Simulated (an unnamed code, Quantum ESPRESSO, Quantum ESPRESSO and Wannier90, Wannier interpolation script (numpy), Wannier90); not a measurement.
**OsRu: intrinsic spin Hall effect**

How well does OsRu turn a charge current into a spin current?

Method: PBE, plane waves, spinors with spin–orbit coupling; Wannier interpolation, in Quantum ESPRESSO and Wannier90.

## Step 1: The starting structure

Symmetry: P-6m2, No. 187, hexagonal system. The conventional cell has a = 2.727 Å, b = 2.727 Å, c = 4.300 Å, α = 90.00°, β = 90.00°, γ = 120.00°. Nearest to Ru lie 6 Os at 2.66 Å and 6 Ru at 2.73 Å. Nearest to Os lie 6 Ru at 2.66 Å and 6 Os at 2.73 Å. Farther neighbours are not listed.

The cell is taken from the Materials Project. The cell comes from a database of computed structures and need not be a phase that has been made.

## Step 2: Self-consistent run

A spin Hall current needs spin–orbit coupling here, so the states are spinors from the start. The run fixes the density and the energy scale for the windows of the Wannier step.

Input file scf.in:

```
&control
  calculation = 'scf', prefix = 'w', outdir = './tmp', pseudo_dir = './pseudo'
/
&system
  ibrav = 0, nat = 2, ntyp = 2
  ecutwfc = 71
  occupations = 'smearing', smearing = 'fd', degauss = 0.003675
  nbnd = 55
  noncolin = .true., lspinorb = .true.
/
&electrons
  conv_thr = 1e-09, mixing_beta = 0.1, mixing_mode = 'TF', electron_maxstep = 100
/
CELL_PARAMETERS angstrom
 2.72701046 0.00000000 0.00000000
 -1.36350523 2.36166033 0.00000000
 0.00000000 0.00000000 4.30032006
ATOMIC_SPECIES
 Ru 1.0 Ru.upf
 Os 1.0 Os.upf
ATOMIC_POSITIONS crystal
 Ru 0.33333333 0.66666667 0.00000000
 Os 0.66666667 0.33333333 0.50000000
K_POINTS automatic
 9 9 5 0 0 0
```

On the command line:

```console
$ OMP_NUM_THREADS=1 mpirun -n 2 pw.x -nk 2 -in scf.in > scf.out
```

The log of the run:

```text
[excerpt: banner, timings and solver notes left out]
Program PWSCF v.7.5 starts
     bravais-lattice index     =            0
     lattice parameter (alat)  =       5.1533  a.u.
     unit-cell volume          =     186.8967 (a.u.)^3
     number of atoms/cell      =            2
     number of atomic types    =            2
     number of electrons       =        32.00
     number of Kohn-Sham states=           55
     kinetic-energy cutoff     =      71.0000  Ry
     charge density cutoff     =     284.0000  Ry
     scf convergence threshold =      1.0E-09
     mixing beta               =       0.1000
     number of iterations used =            8  TF        mixing
     Exchange-correlation= PBE
                           (   1   4   3   4   0   0   0)
     Non magnetic calculation with spin-orbit
     celldm(1)=   5.153303  celldm(2)=   0.000000  celldm(3)=   0.000000
     celldm(4)=   0.000000  celldm(5)=   0.000000  celldm(6)=   0.000000
     crystal axes: (cart. coord. in units of alat)
               a(1) = (   1.000000   0.000000   0.000000 )
               a(2) = (  -0.500000   0.866025   0.000000 )
               a(3) = (   0.000000   0.000000   1.576936 )
     reciprocal axes: (cart. coord. in units 2 pi/alat)
               b(1) = (  1.000000  0.577350 -0.000000 )
               b(2) = (  0.000000  1.154701  0.000000 )
               b(3) = (  0.000000 -0.000000  0.634141 )
     PseudoPot. # 1 for Ru read from file:
     ./pseudo/Ru.upf
     Pseudo is Norm-conserving + core correction, Zval = 16.0
     Generated using ONCVPSP code by D. R. Hamann
     PseudoPot. # 2 for Os read from file:
     ./pseudo/Os.upf
     Pseudo is Norm-conserving + core correction, Zval = 16.0
     Generated using ONCVPSP code by D. R. Hamann
     atomic species   valence    mass     pseudopotential
     Ru               16.00     1.00000     Ru( 1.00)
     Os               16.00     1.00000     Os( 1.00)
     12 Sym. Ops. (no inversion) found
   Cartesian axes
     site n.     atom                  positions (alat units)
         1        Ru     tau(   1) = (  -0.0000000   0.5773503   0.0000000  )
         2        Os     tau(   2) = (   0.5000000   0.2886751   0.7884678  )
     number of k points=    36  Fermi-Dirac smearing, width (Ry)=  0.0037
                       cart. coord. in units 2pi/alat
        k(    1) = (   0.0000000   0.0000000   0.0000000), wk =   0.0024691
        k(    2) = (   0.0000000   0.0000000   0.1268283), wk =   0.0049383
[... cut ...]
   -17.9087 -17.9087 -17.7356 -17.7090 -17.2494 -17.2077 -17.1551 -17.1323
    18.7616  18.8704  19.8086  20.0025  20.0745  20.1294  20.5859  20.6393
    21.5016  21.7629  21.8426  21.8555  23.6677  23.7359  25.7632  26.0300
    26.1388  26.3411  26.6594  26.7118  30.2822  30.3171  31.7990  31.8818
    31.8854  32.0735  38.1754  38.8827  39.2947  39.6532  39.8646  40.2661
    40.6425  40.6546  40.7883  40.9364  41.1648  41.5054  49.9067
          k = 0.3333 0.5774 0.1268 (  1902 PWs)   bands (ev):
   -61.4169 -61.4169 -48.0916 -48.0916 -29.9044 -29.9025 -20.5790 -20.5717
   -17.9615 -17.8909 -17.7887 -17.6917 -17.2405 -17.1602 -17.1514 -17.0923
    19.0690  19.1955  19.6785  19.9251  19.9399  19.9555  20.6178  20.6844
    21.4703  21.7045  21.8763  21.8975  23.5328  23.6116  25.4564  25.6093
    25.9903  26.1040  26.3986  26.4574  30.7061  30.7456  32.2749  32.4889
    32.9108  33.0458  36.8306  36.8335  37.9227  38.0453  38.5959  39.0440
    41.7535  42.0527  42.5579  42.9835  43.2315  43.3516  49.5444
          k = 0.3333 0.5774 0.2537 (  1887 PWs)   bands (ev):
   -61.4169 -61.4169 -48.0915 -48.0915 -29.9064 -29.9028 -20.5994 -20.5748
   -18.0048 -17.8995 -17.8578 -17.6641 -17.2412 -17.1452 -17.0846 -17.0321
    19.4840  19.6406  19.7165  19.7481  19.8826  20.0264  20.5075  20.6269
    21.5248  21.5572  21.9361  22.0520  23.3301  23.4638  24.0726  24.1261
    26.0089  26.1871  26.5038  26.5354  31.9984  32.0953  33.1958  33.5150
    34.3688  34.4227  34.9337  34.9961  36.5188  36.6948  37.0236  37.3544
    44.0828  44.4273  44.4827  44.8459  45.0119  45.0457  47.3937
     the Fermi energy is    24.9633 ev
!    total energy              =    -404.90698211 Ry
     estimated scf accuracy    <          9.2E-11 Ry
     smearing contrib. (-TS)   =      -0.00094691 Ry
     internal energy E=F+TS    =    -404.90603520 Ry
     The total energy is F=E-TS. E is the sum of the following terms:
     one-electron contribution =     -54.75710730 Ry
     hartree contribution      =      51.24907160 Ry
     xc contribution           =     -75.59358065 Ry
     ewald contribution        =    -325.80441884 Ry
     convergence has been achieved in  14 iterations
     XML data file, charge density, pseudopotentials, collected wavefunctions
     Called by init_run:
     Called by electrons:
     Called by c_bands:
     Called by *egterg:
     Called by h_psi:
                                        0.00s GPU  (     819 calls)
     General routines
     Parallel routines
=------------------------------------------------------------------------------=
   JOB DONE.
=------------------------------------------------------------------------------=
=------------------------------------------------------------------------------=
   JOB DONE.
=------------------------------------------------------------------------------=
```

The job ended after 72 s (2 MPI ranks of Arm Neoverse V2, shared host).

Numbers from this step:

```yaml
fermi_energy: 24.96 eV
```

The run, held to time reversal, converged; its Fermi energy lies at 24.96 eV on this program's zero.

## Step 3: States along a path

A path that lies mostly off the mesh serves as the test of the interpolation.

Input file bands.in:

```
&control
  calculation = 'bands', prefix = 'w', outdir = './tmp', pseudo_dir = './pseudo', verbosity = 'low'
/
&system
  ibrav = 0, nat = 2, ntyp = 2
  ecutwfc = 71
  occupations = 'smearing', smearing = 'fd', degauss = 0.003675
  nbnd = 55
  noncolin = .true., lspinorb = .true.
/
&electrons
  conv_thr = 1e-09, mixing_beta = 0.1, mixing_mode = 'TF', electron_maxstep = 100, diago_full_acc = .true.
/
CELL_PARAMETERS angstrom
 2.72701046 0.00000000 0.00000000
 -1.36350523 2.36166033 0.00000000
 0.00000000 0.00000000 4.30032006
ATOMIC_SPECIES
 Ru 1.0 Ru.upf
 Os 1.0 Os.upf
ATOMIC_POSITIONS crystal
 Ru 0.33333333 0.66666667 0.00000000
 Os 0.66666667 0.33333333 0.50000000
K_POINTS crystal_b
6
 0.00000000 0.00000000 0.00000000 10
 0.50000000 0.00000000 0.00000000 10
 0.33333333 0.33333333 0.00000000 10
 0.00000000 0.00000000 0.00000000 10
 0.00000000 0.00000000 0.50000000 10
 0.50000000 0.00000000 0.50000000 10
```

On the command line:

```console
$ OMP_NUM_THREADS=1 mpirun -n 2 pw.x -nk 2 -in bands.in > bands.out
```

The log of the run:

```text
[excerpt: banner, timings and solver notes left out]
[banner, memory and clock lines left out]
     bravais-lattice index     =            0
     lattice parameter (alat)  =       5.1533  a.u.
     unit-cell volume          =     186.8967 (a.u.)^3
     number of atoms/cell      =            2
     number of atomic types    =            2
     number of electrons       =        32.00
     number of Kohn-Sham states=           55
     kinetic-energy cutoff     =      71.0000  Ry
     charge density cutoff     =     284.0000  Ry
     Exchange-correlation= PBE
[...]
-61.4245 -61.4245 -48.1037 -48.1037 -29.8860 -29.8860 -20.5734 -20.5734
   -17.9907 -17.9907 -17.6573 -17.6573 -17.1843 -17.1843 -16.9485 -16.9485
    17.8336  17.8336  18.3481  18.3481  19.8135  19.8135  20.1624  20.1624
    23.5572  23.5572  23.8668  23.8668  24.8033  24.8033  25.2432  25.2432
    26.3878  26.3878  27.3488  27.3488  27.9495  27.9495  28.3462  28.3462
    33.9012  33.9012  35.4759  35.4759  40.8312  40.8312  41.1926  41.1926
    41.5493  41.5493  42.6627  42.6627  46.2866  46.2866  46.3525
     XML data file, pseudopotentials, collected wavefunctions
                                        0.00s GPU  (    1176 calls)
                                        0.00s GPU  (    1176 calls)
```

Run time: 56 s. Hardware: 2 MPI ranks.

## Step 4: States on the Wannier mesh

This interface needs every point of a uniform mesh, without symmetry, and many empty states for the outer window.

Input file nscf.in:

```
&control
  calculation = 'nscf', prefix = 'w', outdir = './tmp', pseudo_dir = './pseudo', verbosity = 'low'
/
&system
  ibrav = 0, nat = 2, ntyp = 2
  ecutwfc = 71
  occupations = 'smearing', smearing = 'fd', degauss = 0.003675
  nbnd = 90
  noncolin = .true., lspinorb = .true.
  nosym = .true., noinv = .true.
/
&electrons
  conv_thr = 1e-09, mixing_beta = 0.1, mixing_mode = 'TF', electron_maxstep = 100, diago_full_acc = .true.
/
CELL_PARAMETERS angstrom
 2.72701046 0.00000000 0.00000000
 -1.36350523 2.36166033 0.00000000
 0.00000000 0.00000000 4.30032006
ATOMIC_SPECIES
 Ru 1.0 Ru.upf
 Os 1.0 Os.upf
ATOMIC_POSITIONS crystal
 Ru 0.33333333 0.66666667 0.00000000
 Os 0.66666667 0.33333333 0.50000000
K_POINTS crystal
108
 0.0000000000 0.0000000000 0.0000000000 0.00925926
 0.0000000000 0.0000000000 0.3333333333 0.00925926
 0.0000000000 0.0000000000 0.6666666667 0.00925926
 ... (the rest of the uniform mesh)
```

On the command line:

```console
$ OMP_NUM_THREADS=1 mpirun -n 2 pw.x -nk 2 -in nscf.in > nscf.out
```

The log of the run:

```text
[excerpt: banner, timings and solver notes left out]
[banner, memory and clock lines left out]
     bravais-lattice index     =            0
     lattice parameter (alat)  =       5.1533  a.u.
     unit-cell volume          =     186.8967 (a.u.)^3
     number of atoms/cell      =            2
     number of atomic types    =            2
     number of electrons       =        32.00
     number of Kohn-Sham states=           90
     kinetic-energy cutoff     =      71.0000  Ry
     charge density cutoff     =     284.0000  Ry
[...]
Dense  grid:    15049 G-vectors     FFT dimensions: (  27,  27,  45)
     The potential is recalculated from file :
     ./tmp/w.save/charge-density
     Starting wfcs are   40 randomized atomic wfcs +   50 random wfcs
     Band Structure Calculation
     End of band structure calculation
     Number of k-points >= 100: set verbosity='high' to print the bands.
     the Fermi energy is    24.8647 ev
     (compare with:    24.9633 eV, computed in scf)
     XML data file, pseudopotentials, collected wavefunctions
                                        0.00s GPU  (    1914 calls)
                                        0.00s GPU  (    1914 calls)
```

Elapsed: 3.9 min, on 2 MPI ranks; 7.8 min of CPU time.

## Step 5: Overlaps, projections and spin matrices

Overlaps between neighbouring points give spreads and the position operator; the spin matrices serve the spin current.

Input file pw2wan.in:

```
&inputpp
  outdir = './tmp', prefix = 'w', seedname = 'w'
  write_mmn = .true., write_amn = .true., write_spn = .true., spn_formatted = .true.
/
```

On the command line:

```console
$ OMP_NUM_THREADS=1 mpirun -n 2 pw2wannier90.x -in pw2wan.in > pw2wannier90.out
```

The log of the run:

```text
[excerpt: banner, timings and solver notes left out]
[banner, memory and clock lines left out]
     Reading nscf_save data
     ./tmp/w.save/
     IMPORTANT: XC functional enforced from input :
     Exchange-correlation= PBE
                           (   1   4   3   4   0   0   0)
     Any further DFT definition will be discarded
     Please, verify this is what you really want
     Reading collected, re-writing distributed wavefunctions
      Spin CASE ( non-collinear )
  Wannier mode is: standalone
  -----------------
  *** Reading nnkp
  -----------------
[...]
-0.000005    0.577353    0.000000  1  1  1    1.000000
[... cut ...]
  *** Compute  A projections
  Number of local k points =      108
  AMN calculated
  ---------------
  *** Compute  M
  ---------------
  Number of local k points =      108
  MMN calculated
  ------------------
  *** Compute  Spin
  ------------------
  Number of local k points =      108
  SPIN calculated
  *** Orbital terms are not computed
  *** SHC terms are not computed
  ----------------
  *** Write bands
  ----------------
  *** Plot info is not printed
  *** Parity info is not printed
  ------------
  *** Stop pp
  ------------
     Internal routines:
     Internal routines:
```

It took 55 s on 2 MPI ranks; 1.8 min of CPU time.

## Step 6: Wannier90

The subspace is chosen for smoothness across the zone with the frozen states kept; with no localisation steps the functions are the projections of the trial orbitals on that subspace.

Input file w.win:

```
num_wann = 36
num_bands = 74
exclude_bands = 1-16
dis_win_max = 69.71
dis_froz_max = 27.96
dis_num_iter = 40
dis_conv_tol = 1e-7
dis_mix_ratio = 0.8
num_iter = 0
conv_tol = 1e-6
conv_window = 4
num_print_cycles = 50
guiding_centres = true
spinors = true
spn_formatted = true
write_u_matrices = true
begin projections
f=0.333333,0.666667,0.000000:s;p;d
f=0.666667,0.333333,0.500000:s;p;d
end projections
begin unit_cell_cart
ang
 2.72701046 0.00000000 0.00000000
 -1.36350523 2.36166033 0.00000000
 0.00000000 0.00000000 4.30032006
end unit_cell_cart
begin atoms_frac
Ru 0.33333333 0.66666667 0.00000000
Os 0.66666667 0.33333333 0.50000000
end atoms_frac
mp_grid = 6 6 3
begin kpoints
 0.0000000000 0.0000000000 0.0000000000
 0.0000000000 0.0000000000 0.3333333333
 0.0000000000 0.0000000000 0.6666666667
 ... (the rest of the uniform mesh)
end kpoints
```

On the command line:

```console
$ OMP_NUM_THREADS=1 mpirun -n 2 wannier90.x w > wannier90.out
```

The log of the run:

```text
[excerpt: banners, tables of k-points and intermediate centres left out]
                                    SYSTEM
                                    ------
                              Lattice Vectors (Ang)
                    a_1     2.727010   0.000000   0.000000
                    a_2    -1.363505   2.361660   0.000000
                    a_3     0.000000   0.000000   4.300320
                   Unit Cell Volume:      27.69523  (Ang^3)
                        Reciprocal-Space Vectors (Ang^-1)
                    b_1     2.304056   1.330247  -0.000000
                    b_2     0.000000   2.660495   0.000000
                    b_3     0.000000  -0.000000   1.461097
 *----------------------------------------------------------------------------*
 |   Site       Fractional Coordinate          Cartesian Coordinate (Ang)     |
 +----------------------------------------------------------------------------+
 | ru   1   0.33333   0.66667   0.00000   |   -0.00000   1.57444   0.00000    |
 | os   1   0.66667   0.33333   0.50000   |    1.36351   0.78722   2.15016    |
 *----------------------------------------------------------------------------*
                                ------------
                                K-POINT GRID
[... cut ...]
  WF centre and spread   18  (  0.000005,  1.573186,  0.000000 )     0.79876760
  WF centre and spread   19  (  1.363498,  0.787224,  2.150160 )     1.97380414
  WF centre and spread   20  (  1.363498,  0.787224,  2.150160 )     1.97380414
  WF centre and spread   21  (  1.363511,  0.787217,  2.150160 )     2.16392963
  WF centre and spread   22  (  1.363511,  0.787217,  2.150160 )     2.16392963
  WF centre and spread   23  (  1.363513,  0.764934,  2.150160 )     2.12834563
  WF centre and spread   24  (  1.363513,  0.764934,  2.150160 )     2.12834563
  WF centre and spread   25  (  1.363509,  0.811049,  2.150160 )     2.12842969
  WF centre and spread   26  (  1.363509,  0.811049,  2.150160 )     2.12842969
  WF centre and spread   27  (  1.363505,  0.787220,  2.150160 )     0.88484543
  WF centre and spread   28  (  1.363505,  0.787220,  2.150160 )     0.88484543
  WF centre and spread   29  (  1.363499,  0.762721,  2.150160 )     0.91502316
  WF centre and spread   30  (  1.363499,  0.762721,  2.150160 )     0.91502316
  WF centre and spread   31  (  1.363506,  0.812062,  2.150160 )     0.91502593
  WF centre and spread   32  (  1.363506,  0.812062,  2.150160 )     0.91502593
  WF centre and spread   33  (  1.363501,  0.784949,  2.150160 )     0.91215459
  WF centre and spread   34  (  1.363501,  0.784949,  2.150160 )     0.91215459
  WF centre and spread   35  (  1.363500,  0.789496,  2.150160 )     0.91215438
  WF centre and spread   36  (  1.363500,  0.789496,  2.150160 )     0.91215438
  Sum of centres and spreads ( 24.543102, 42.507922, 38.702881 )    50.52474132
         Spreads (Ang^2)       Omega I      =    29.422870918
        ================       Omega D      =     0.034211737
                               Omega OD     =    21.067658690
    Final Spread (Ang^2)       Omega Total  =    50.524741345
 Writing checkpoint file w.chk... done
 *---------------------------------------------------------------------------*
 |                               PLOTTING                                    |
 *---------------------------------------------------------------------------*
 *===========================================================================*
 *===========================================================================*
 All done: wannier90 exiting
```

Hardware: 2 MPI ranks.

Wannier90's subspace iteration was stopped at its cap, which is common practice; the check of the interpolation is the first test of the model.

This step gave:

```yaml
gauge_invariant_spread: 29.42 Å²
diagonal_spread: 0.03421 Å²
off_diagonal_spread: 21.07 Å²
total_spread: 50.52 Å²
```

(Continued in part 2 of 3.)

[Logs and program files are shortened in this print: banners, set-up blocks, solver, clock and traceback lines can be left out without a mark of their own.]

[Logs are printed without paths, hosts, clocks, repeated set-up lines and the standing remarks that a program may print on its own settings, such as how far it seeks lower states.]

[Hosts, paths, dates, database ids (printed as entryN), source tags and the programs' standing remarks are cut or masked in the printed files.]

[Where a cell is said to come from a database of computed structures, the database is the Materials Project.]

[Lattice constants of own cells that a recipe calls measured were typed without a cited source.]
